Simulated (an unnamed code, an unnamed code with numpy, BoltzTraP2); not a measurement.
# Strain and the band edges of HfO2, part 2 of 2

What does a small strain do to the gap and valleys of HfO2?

unnamed code; DFT LDA, scalar-relativistic, plane waves, PAW.

So far. Step 7 (Strained cell: along z, -0.5 %): The run ends at a pressure of -15.48 GPa.

## (9) Strained cell: shear along [111], -0.5 %

The opposite sign, so that central differences cancel the even orders.

The cell differs from the one that the last finished run ended in (a 3.635 → 3.599 Å, b 3.635 → 3.599 Å, c 3.635 → 3.599 Å, α 59.3 → 60.7°, β 59.3 → 60.7°, γ 59.3 → 60.7°).

File input.yaml:

```yaml
crystal:
  lattice:
    - [-0.025575, 2.5447125, 2.5447125]
    - [2.5447125, -0.025575, 2.5447125]
    - [2.5447125, 2.5447125, -0.025575]
  atoms:
    - { symbol: Hf, position: [0.0, 0.0, 0.0] }
    - { symbol: O, position: [0.25, 0.25, 0.25] }
    - { symbol: O, position: [0.75, 0.75, 0.75] }
kpoints:
  mp_grid: { grid: [6, 6, 6] }
hamiltonian:
  xc: lda
scf:
  occupations: { method: gaussian, width: 0.01 }
  n_extra_bands: 7
output:
  forces: true
  stress: true
  eigenvalues: true
  eigenstates:
    kpoints:
      - [0.0, 0.5, 0.5]
      - [0.5, 0.0, 0.5]
      - [0.5, 0.5, 0.0]
      - [0.0, 0.0, 0.0]
      - [0.0, -0.255331566, 0.255331566]
      - [-0.255331566, 0.0, 0.255331566]
      - [-0.255331566, 0.255331566, 0.0]
      - [-0.255331566, 0.489336868, -0.255331566]
      - [-0.255331566, -0.255331566, 0.489336868]
      - [0.489336868, -0.255331566, -0.255331566]
      - [0.0, 0.5, 0.5]
      - [0.5, 0.0, 0.5]
      - [0.5, 0.5, 0.0]
  write_potential: true
  volumetric_format: npy
relax:
  adjacent_minimum: "off"
  f_tol: 0.002
  max_steps: 30
```

Started as:

```
dft run input.yaml --threads 2 --pin off --max-ram 5120MiB --backend cpu --events-out ev --progress --plain --runs-dir out
```

Numbers of over 12 decimals in the logs are rounded to 6 here.

What it wrote:

```text
[...]
Crystal: 3 atoms, lattice volume = 33.454 Å³
Basis set: ecut = 420 eV, 645 PW (Γ)
Bands: 26, of which v1, the nominal top of the filled ones, is band 19 counted from 1 (18 counted from 0)
Symmetry: 12 space group operations
[...]
k-points: 32 of 216
[...]
k-point 31: bands = [... 15 lower, 11.9974, 12.4270, 13.2993, 13.2993, 19.4875, 19.4875, 21.9591, 23.8104, ... 3 higher]
--- Relaxed structure (3 steps of the walk, 3 accepted, 0 SCFs on fresh bases) ---
  F+E_penalty+E_count = -16592.86421364 eV   max|allowed force component| = 1.066e-3 eV/Å
  atoms:
    - { symbol: Hf, position: [0, 0, 0] }
    - { symbol: O, position: [0.250632, 0.250632, 0.250632] }
    - { symbol: O, position: [0.749368, 0.749368, 0.749368] }
[key lines of the parts left out:]
SCF converged after 2 iterations
Free energy (F): -16592.864214 eV
Fermi energy:    16.874757 eV
P = ⅓ Tr σ = -16.5042 GPa (-165.042 kbar)
```

Run time: 2.3 s. Hardware: 2 threads of Arm Neoverse V2, shared host; peak memory 0.31 GiB.

From the run's Fermi level; bands 1 to 19 are filled. Levels at the listed points:

```tsv
k1	k2	k3	band 17 (eV)	band 18 (eV)	band 19 (eV)	band 20 (eV)	band 21 (eV)	band 22 (eV)
0	0.5	0.5	-3.362	-3.264	-1.753	1.753	3.447	4.586
0.5	0	0.5	-3.362	-3.264	-1.753	1.753	3.447	4.586
0.5	0.5	0	-3.362	-3.264	-1.753	1.753	3.447	4.586
0	0	0	-2.384	-2.356	-2.356	1.877	1.877	3.654
0	-0.2553	0.2553	-4.544	-3.741	-2.492	2.277	3.242	5.242
-0.2553	0	0.2553	-4.544	-3.741	-2.492	2.277	3.242	5.242
-0.2553	0.2553	0	-4.544	-3.741	-2.492	2.277	3.242	5.242
-0.2553	0.4893	-0.2553	-4.605	-3.724	-2.53	2.354	3.208	5.27
-0.2553	-0.2553	0.4893	-4.605	-3.724	-2.53	2.354	3.208	5.27
0.4893	-0.2553	-0.2553	-4.605	-3.724	-2.53	2.354	3.208	5.27
0	0.5	0.5	-3.362	-3.264	-1.753	1.753	3.447	4.586
0.5	0	0.5	-3.362	-3.264	-1.753	1.753	3.447	4.586
0.5	0.5	0	-3.362	-3.264	-1.753	1.753	3.447	4.586
```

## (10) Deformation potentials

Levels of different cells share no zero. Differences between bands need none; single edges are taken against the potential at the nuclei and a deep semicore band.

This step: DFT LDA, scalar-relativistic, plane waves, PAW (unnamed code with numpy post-processing).

This step gave:

| Quantity | Value |
| --- | --- |
| bulk modulus | 210 GPa |
| conduction volume potential | 2.241 eV, from the deepest semicore band |
| valence volume potential | 4.664 eV, from the deepest semicore band |
| C11 | 507.2 GPa |
| C12 | 60.9 GPa |
| C44 | 60.1 GPa |
| Ξu of the X valleys | 0.246 eV, Herring-Vogt Xi_u of that conduction valley |
| effective acoustic potentials | 2.25 eV, electrons, as the scattering model takes them: the volume part, with a shear part where a uniaxial potential or b and d were obtained; below cubic symmetry the r.m.s. over the strain directions that were run, each counted once |
| volume deformation potential of the gap | -2.423 eV, dE_gap/dlnV |
| pressure coefficient of the gap | 11.5 meV/GPa |

Central differences at +-0.005; hydro per unit volume strain; trig: xy = yz = xz; mean over a degenerate set; potential at the nuclei: smooth potential under a Gaussian of 0.2 Å, mean over atoms; neither reference gives absolute potentials. Deformation, by row:

```tsv
strain	band	point	kx (Å⁻¹)	ky (Å⁻¹)	kz (Å⁻¹)	dE/d(strain), from the electrostatic potential at the nuclei (eV)	the same from the deepest semicore band (eV)	lowest branch less the mean (eV)	highest branch less the mean (eV)
hydro	conduction	X	-1.228	0	0	-0.389	2.241	-	-
hydro	conduction	Γ	0	0	0	-0.145	2.484	0	0
hydro	conduction	Γ-K 0.68	0	0.627	-0.627	-0.73	1.899	-	-
hydro	valence	X	-1.228	0	0	2.034	4.664	-	-
zz	conduction	X	-1.228	0	0	-0.475	2.161	-	-
zz	conduction	X	0	0	-1.228	-0.228	2.407	-	-
zz	conduction	Γ	0	0	0	-0.148	2.488	-5.129	5.129
zz	conduction	Γ-K 0.68	0	0.627	-0.627	-3.539	-0.904	-	-
zz	conduction	Γ-K 0.68	0.627	-0.627	0	4.877	7.512	-	-
zz	valence	X	-1.228	0	0	5.43	8.065	-	-
zz	valence	X	0	0	-1.228	-4.771	-2.135	-	-
trig	conduction	X	-1.228	0	0	-0.023	-0.011	-	-
trig	conduction	Γ	0	0	0	-0.009	0.003	0	0
trig	conduction	Γ-K 0.68	0	0.627	-0.627	7.409	7.421	-	-
trig	conduction	Γ-K 0.68	-0.627	0	-0.627	-7.434	-7.422	-	-
trig	valence	X	-1.228	0	0	-0.05	-0.038	-	-
```

One per cent more volume, by uniform scaling, moves the gap of 3.50 eV by -24 meV.

## (11) Summary of results

| Quantity | Value |
| --- | --- |
| bulk modulus | 210 GPa |
| conduction volume potential | 2.241 eV, from the deepest semicore band |
| valence volume potential | 4.664 eV, from the deepest semicore band |
| C11 | 507.2 GPa |
| C12 | 60.9 GPa |
| C44 | 60.1 GPa |
| Ξu of the X valleys | 0.246 eV, Herring-Vogt Xi_u of that conduction valley |
| effective acoustic potentials | 2.25 eV, electrons, as the scattering model takes them: the volume part, with a shear part where a uniaxial potential or b and d were obtained; below cubic symmetry the r.m.s. over the strain directions that were run, each counted once |
| volume deformation potential of the gap | -2.423 eV, dE_gap/dlnV |
| pressure coefficient of the gap | 11.5 meV/GPa |

The gap changes by -2.42 eV per unit of uniform volume strain, and by 12 meV per GPa of hydrostatic pressure. Uniform shrinking of the cell opens the gap. Differences between bands need no reference. Shifts of a single edge depend on the reference, and neither one used here is absolute. Spin–orbit coupling is left out, which can shift and split bands of the heavier elements. The cell is held at the given size, where this functional leaves a pressure of -16.5 GPa; gaps, masses and elastic constants belong to that cell. Heavy hole masses rest on level differences of a few meV, which the changing plane-wave count disturbs at this cutoff; they can be off by a quarter.

[Launcher and loader lines and one remark on files are left out of these logs.]

[Logs are printed without paths, hosts, clocks, repeated set-up lines and the standing remarks that a program may print on its own settings, such as how far it seeks lower states.]

[Hosts, paths, dates, database ids (printed as entryN), source tags and the programs' standing remarks are cut or masked in the printed files.]
